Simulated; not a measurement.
# Cs_Sr (+1) in a 54-atom cell of SrO (Fm-3m), part 2 of 2

Aim: the structure, spin and electronic states of Cs_Sr in SrO (Fm-3m) with charge +1. The model is a cell of 54 host atoms with 1 Sr taken out and 1 Cs put in.

Plane-wave PAW DFT, r2SCAN; relaxation and single points of a defect supercell at fixed charge in a uniform background.

So far: Starting point; Geometry, r2SCAN.

### 3. Single point on the relaxed structure

Level of this step: plane-wave PAW DFT, r2SCAN; single point of a charged defect supercell on the structure relaxed with r2SCAN; PAW set soft_1.

Defect states can disperse in a cell of this size, so the energy is taken again at a 2×2×2 shifted mesh, on the relaxed structure. This run also reports how far each state near the gap is spread, and the spin density at the nuclei.

The sampling is now a 2×2×2 shifted mesh.

qp1_M2.point/input.yaml reads:

```yaml
crystal:
  checkpoint: "../qp1_M2.relax.run"
  host: checkpoint
total_charge: 1
basis:
  ecutwfc: 500
  xc_grid: 2
hamiltonian:
  xc: r2scan
  pseudopotentials: { kind: paw, paw: { folder: soft_1 } }
kpoints:
  mp_grid: { grid: [2, 2, 2], shift: [0.5, 0.5, 0.5] }
magnetization:
  spin_polarized: true
  initial_magnetization: 2
  spin_locking: { lock_magnetization: hard }
scf:
  occupations: { method: fermi_dirac, width: 0.01 }
  max_iter: 60
output:
  forces: true
  eigenvalues: true
  charged_corrections:
    epsilon: 3.86
    static_epsilon: 21.43
    defect_position: [0.5, 0.5, 0.5]
  eigenstates: { localisation: true }
  populations: true
  efg: {}
checkpoint:
  read: "../qp1_M2.relax.run"
  write: "../qp1_M2.point.run"
  compress: false
  write_wavefunctions: false
  write_every: 100000
```

Command:

```bash
$ dft run input.yaml --threads 4 --pin off --max-ram 15073MiB --backend cpu --events-out ev --progress --plain --runs-dir out
```

Numbers of over 12 decimals in the logs are rounded to 6 here.

Output:

```text
[...]
crystal.checkpoint: the structure is that of <dir>, a `relax` run, at its step 7: its result, under r2scan at a charge of 1 e; 54 atoms read, 0 with a starting moment; crystal.structure_sha256 for this input is
Sr, Cs: output.efg is read without spin–orbit coupling, which moves field gradients at and beside such atoms by some per cent and up to a factor of two; PAW files take it under magnetization.noncollinear and magnetization.spin_orbit
[...]
Crystal: 54 atoms, lattice volume = 927.516 Å³
Basis set: ecut = 500 eV, 23505 PW (Γ), exchange–correlation on 160×160×160 points (8 copies of the dense FFT grid, shifted against one another)
Bands: 270, of which v1, the nominal top of the filled ones, is band 215 counted from 1 (214 counted from 0)
Symmetry: 1 space group operations
[...]
k-points: 4 of 8 (time reversal used)
[...]
Stability of the state it starts from, as read at its close in the collinear treatment: not read, because the mixer in use, unlike msr1, does not test its closes by its own steps (another_mixer); its run was given moments
Starting moments: Σ|m| = 2 μB on 54 of 54 sites; this step starts from the density that it was given
[...]
SCF iter   1: F=—  HF=-113563.936152 eV  |F-HF|=—  |Δ(HF+E_count)|=         —  Δρ=9.22e-4 (↑2.40e-4 ↓9.22e-4)  dr2=5.88e-3  dr2_τ=6.95e-5  dr2_m=1.72e-3  M=2.000 μB ∫|m|=2.333 μB  β_m=1.20  ethr=1.25e-6  ⟨swp⟩=9.8  Hψ=20484  notcnv=0  defer=70
[...]
spin=Collinear: Kerker preconditioning applied to the charge; magnetization (m = ρ↑ − ρ↓) channel mixes plain (no charge-response kernel on spin).
SCF iter   2: F=—  HF=-113563.938329 eV  |F-HF|=—  |Δ(HF+E_count)|=   2.18e-3  Δρ=6.09e-4 (↑3.37e-4 ↓6.09e-4)  dr2=4.64e-3  dr2_τ=2.54e-5  dr2_m=2.43e-4  M=2.000 μB ∫|m|=2.331 μB  β_m=1.20  ethr=1.25e-6  ⟨swp⟩=2.5  Hψ=4061  notcnv=0  defer=116  κ⁻¹=1.0e0(r=1)
[...]
SCF iter  25: F=-113563.939651 eV  HF=-113563.939651 eV  |F-HF|=1.10e-8  |Δ(HF+E_count)|=   1.09e-9  Δρ=6.05e-7 (↑3.75e-7 ↓6.05e-7)  dr2=1.62e-8  dr2_τ=1.03e-10  dr2_m=5.73e-10  M=2.000 μB ∫|m|=2.331 μB  ethr=2.33e-11  ⟨swp⟩=2.0  Hψ=5613  notcnv=0
SCF 1 converged in 25 iterations: F = -113563.939651 eV  dr2 = 1.62e-8
[...]
at 1 of the mixer's solves, the last at iteration 3, it left a direction of its history that read negative out of its fit and stepped the other way along it
this state was not tested for a lower state beside it, because the mixer in use, unlike msr1, does not test its closes by its own steps (another_mixer; see scf.mixing.algorithm and scf.lower_state_search)
SCF converged after 25 iterations
Magnetization: 2.0000 μB (216.0000 up, 214.0000 down)
Absolute magnetization: 2.3273 μB (∫|ρ↑−ρ↓|, with the PAW one-centre terms)
[...]
Per-site moments (μB) at R_I (Å): [(-6.139648628644303e-5, 1.064281), (0.152228, 1.053996), (-4.924823818108988e-5, 1.063796), [... 51 left out ...]
Free energy (F): -113563.939651 eV
[...]
Internal energy: -113563.923569 eV  (E = F + TS)
E sigma→0 (E₀):  -113563.931610 eV
Entropy (-TS):   -0.016082 eV (-0.298 meV/atom)
Fermi energy:    7.734920 (↑ 9.571934, ↓ 7.734920) eV
[...]
--- Forces (eV/Å), atoms counted from 1 ---
  atom   1  Sr    -0.00093023    -0.00038769     0.00011316
  atom   2  O      0.00169821    -0.00102831     0.00180680
  [... 6 atoms left out ...]
  atom   9  Sr     0.00111470    -0.00318011    -0.00119125
  [... 11 atoms left out ...]
  atom  21  Sr    -0.00494020     0.00062824    -0.00050935
  [... 3 atoms left out ...]
  atom  25  Sr    -0.00155086     0.00073995     0.00057199
  [... 1 atom left out ...]
  atom  27  Cs    -0.00181343    -0.00127343    -0.00064993
  [... 2 atoms left out ...]
  atom  30  O     -0.02805093    -0.02060153    -0.00076761
  [... 3 atoms left out ...]
  atom  34  O     -0.02588309    -0.00033467    -0.02152215
  [... 1 atom left out ...]
  atom  36  O      0.00337720     0.02651808     0.02966822
  [... 9 atoms left out ...]
  atom  46  O     -0.00135412    -0.02562787    -0.02937864
  [... 1 atom left out ...]
  atom  48  O      0.02575669     0.00115790     0.02132888
  [... 3 atoms left out ...]
  atom  52  O      0.02984750     0.02219356     0.00343345
  [... 2 atoms left out ...]
  max |Σ_I F_I| component: 5.10e-4 eV/Å
--- PAW observables at the nuclei: V_zz in 10²¹ V/m², potentials from the cell's mean, atoms counted from 1 ---
  [... 16 lines on atoms farther from the defect left out ...]
  atom   9  Sr V_zz =    +2.835761   η = 0.0467   by run symmetry: allowed
            electrostatic potential = -5511.376413 V   contact ρ = 414135.660566 e/Å³   contact ρ_s (e/Å³): all electrons -0.108478, valence -0.103007
  [... 22 lines on atoms farther from the defect left out ...]
  atom  21  Sr V_zz =    +2.856036   η = 0.0934   by run symmetry: allowed
[...]
atom  25  Sr V_zz =    +2.846670   η = 0.0763   by run symmetry: allowed
[...]
atom  27  Cs V_zz =    -1.646231   η = 0.3189   by run symmetry: allowed
[...]
atom  30  O  V_zz =    +5.930186   η = 0.0037   by run symmetry: allowed
[...]
atom  34  O  V_zz =    +5.937835   η = 0.0040   by run symmetry: allowed
[...]
atom  36  O  V_zz =    +6.126531   η = 0.0033   by run symmetry: allowed
[...]
atom  46  O  V_zz =    +6.106910   η = 0.0033   by run symmetry: allowed
[...]
atom  48  O  V_zz =    +5.937271   η = 0.0039   by run symmetry: allowed
[...]
atom  52  O  V_zz =    +5.958314   η = 0.0037   by run symmetry: allowed
[...]
--- Charged-cell corrections in eV (Makov–Payne, q = +1.000 e, ε = 3.860 of the electrons, 21.430 with the ions) ---
[...]
E_corr1          = +0.552417  (monopole, q²α_M/2εL)
  F Makov-Payne    = n/a  (the rows are of the electrons' constant alone; dft place-levels tells what screens the charge)
[...]
--- Band table (eV; the first three rows and the last of 8) ---
[...]
[... further k-points left out ...]
--- Löwdin populations: 54 sites ---
  site symbol       q [e]    m [muB]
     0     Sr      8.3307    -0.0002
     1      O      7.3044     0.1604
  [... 6 atoms left out ...]
     8     Sr      8.3212    -0.0026
  [... 11 atoms left out ...]
    20     Sr      8.3212    -0.0026
  [... 3 atoms left out ...]
    24     Sr      8.3212    -0.0026
  [... 1 atom left out ...]
    26     Cs      8.0418     0.1015
  [... 2 atoms left out ...]
    29      O      7.2249     0.2971
  [... 3 atoms left out ...]
    33      O      7.2247     0.2974
  [... 1 atom left out ...]
    35      O      7.2211     0.3037
  [... 9 atoms left out ...]
    45      O      7.2216     0.3027
  [... 1 atom left out ...]
    47      O      7.2246     0.2976
  [... 3 atoms left out ...]
    51      O      7.2242     0.2983
  [... 2 atoms left out ...]
  spilling = 0.017408 (of n_electrons = 430.000000)
```

Run time: 6.6 min. Hardware: 4 threads of Arm Neoverse V2, shared host; peak memory 6.5 GiB.

The column dr2 measures how far the density is from self-consistency, as an energy; F and HF (Harris–Foulkes) agree once it is small.

Under r2SCAN at a 2×2×2 shifted mesh the largest force component on this structure is 0.03 eV/Å.

States next to the filling edge at the first k-point, on the run's own zero (eigenstates.tsv). The participation number counts the atoms that a state is spread over, of 54; bands count from 0.

| spin | band | energy (eV) | occupation | participation | largest share on | share |
| --- | --- | --- | --- | --- | --- | --- |
| down | 208 | 7.433 | 1.00 | 16.5 | O54 | 0.11 |
| down | 209 | 7.433 | 1.00 | 16.5 | O28 | 0.11 |
| down | 210 | 7.444 | 1.00 | 17.0 | O22 | 0.09 |
| down | 211 | 7.524 | 1.00 | 21.4 | O10 | 0.07 |
| down | 212 | 7.525 | 1.00 | 21.3 | O54 | 0.07 |
| down | 213 | 7.728 | 0.66 | 9.5 | O52 | 0.13 |
| down | 214 | 7.753 | 0.15 | 6.6 | O34 | 0.22 |
| down | 215 | 7.754 | 0.13 | 6.5 | O36 | 0.25 |
| down | 216 | 11.850 | 0.00 | 48.1 | Cs27 | 0.04 |
| down | 217 | 11.916 | 0.00 | 48.9 | Cs27 | 0.04 |
| down | 218 | 11.917 | 0.00 | 48.9 | Cs27 | 0.04 |
| up | 210 | 7.419 | 1.00 | 20.1 | O10 | 0.07 |
| up | 211 | 7.422 | 1.00 | 15.7 | O54 | 0.12 |
| up | 212 | 7.423 | 1.00 | 15.7 | O28 | 0.12 |
| up | 213 | 7.434 | 1.00 | 16.2 | O22 | 0.09 |
| up | 214 | 7.511 | 1.00 | 19.8 | O28 | 0.07 |
| up | 215 | 7.512 | 1.00 | 19.7 | O54 | 0.07 |
| up | 216 | 11.847 | 0.00 | 48.0 | Cs27 | 0.04 |
| up | 217 | 11.914 | 0.00 | 48.8 | Cs27 | 0.04 |
| up | 218 | 11.915 | 0.00 | 48.8 | Cs27 | 0.04 |
| up | 219 | 12.376 | 0.00 | 48.2 | Cs27 | 0.04 |
| up | 220 | 12.377 | 0.00 | 48.2 | Cs27 | 0.04 |

Valence electrons by atom (Löwdin), nearest atoms first, with the excess over far atoms of the same element, which can also hold differences between inequivalent host sites (the log counts sites from 0):

| atom | distance from the centre (Å) | electrons | excess |
| --- | --- | --- | --- |
| Cs27 | 0.01 | 8.042 | - |
| O30 | 2.75 | 7.225 | -0.140 |
| O34 | 2.75 | 7.225 | -0.140 |
| O36 | 2.75 | 7.221 | -0.144 |
| O46 | 2.76 | 7.222 | -0.143 |
| O48 | 2.76 | 7.225 | -0.140 |
| O52 | 2.76 | 7.224 | -0.141 |
| Sr9 | 3.67 | 8.321 | -0.005 |

The largest moments in the atoms' spheres: O36 0.28, O46 0.28, O52 0.28, O48 0.28, O34 0.28, O30 0.28 μB.

Isotropic hyperfine couplings from the contact spin densities (Fermi contact term with core polarisation, no dipolar part), the largest:

| atom | isotope | distance from the centre (Å) | contact spin density (e/Å³) | A (MHz) |
| --- | --- | --- | --- | --- |
| Cs27 | 133Cs | 0.01 | -0.522 | -22.8 |
| O36 | 17O | 2.75 | 0.295 | -13.2 |
| O46 | 17O | 2.76 | 0.293 | -13.2 |
| O52 | 17O | 2.76 | 0.288 | -12.9 |
| O48 | 17O | 2.76 | 0.288 | -12.9 |
| O34 | 17O | 2.75 | 0.287 | -12.9 |
| O30 | 17O | 2.75 | 0.287 | -12.9 |
| O2 | 17O | 7.73 | 0.148 | -6.7 |
| Sr33 | 87Sr | 3.69 | -0.110 | 1.6 |
| Sr29 | 87Sr | 3.69 | -0.109 | 1.6 |

From the caveats of place-levels on the r2SCAN run of this state at a 2×2×2 shifted mesh, each cut to its opening words:

- charge +1 (2 μB): it parts from the run at its places by a charge that spreads by about 2.2 Å along one vector (1.5 Å or more is wide), by its potential at epsilon 3.86, taken [...]
- charge +1 (2 μB): its alignment with the host at atomic sites is doubtful: the cell is too small to show whether the defect's potential has decayed: take a larger one
- charge +1 (2 μB): flagged: stability check not made

### 4. Outcome

```yaml
charge: +1
total_moment: 2.00 μB, locked in the input
energy_gained_in_the_first_finished_relaxation_of_this_state_as_set_up: 1.22 eV, from the randomly displaced start
largest_displacement_from_the_ideal_sites: 0.18 Å
neighbours_of_cs27: O 2.75, O 2.76, O 2.76, O 2.76, O 2.76, O 2.76 Å
correction_by_place_levels_image_charge_and_alignment_r2scan: 0.18 eV
move_of_cs27_off_its_site: 0.00 Å
states_at_the_filling_edge: filled in part
largest_moment_in_an_atom_s_sphere: 0.28 μB on O36; 5 others come within a tenth of that
```

At charge +1 the cell relaxes by 1.22 eV from its start (a figure that depends in part on that start) in its first finished relaxation; after the last one (r2SCAN) atoms stand up to 0.18 Å from the ideal sites. place-levels (r2SCAN) holds charge +1 at 2 μB (lowest) and 0 μB (0.30 eV over the lowest), and puts (+1/0) at 0.08 eV above the valence top, with a gap of 3.80 eV. The energy fell by 1.219 eV from the randomly displaced start; against the sites as typed, O48 ends farthest off, by 0.18 Å, once the mean shift is taken out. Against a neutral run at the same places, place-levels reads the difference in charge as wide (2.17 Å where it is widest against the cell, wide from 1.55 Å); the carrier so read can be that of either run. Under r2SCAN at a 2×2×2 shifted mesh, some levels at the filling edge are filled in part, under a smearing of 0.01 eV. Limits: r2SCAN makes the gap too small and tends to spread out bound carriers; spin–orbit coupling, which can matter with heavy atoms, is left out.

[Logs are printed without paths, hosts, clocks, repeated set-up lines and the standing remarks that a program may print on its own settings, such as how far it seeks lower states.]

[Hosts, paths, dates, database ids (printed as entryN), source tags and the programs' standing remarks are cut or masked in the printed files.]

[A defect's name tells the site on which it was built; relaxed atoms can leave that site.]

[For some hosts the program warned that the k-mesh of the response run may be too coarse for force constants and the static dielectric constant; such warnings are not shown here.]
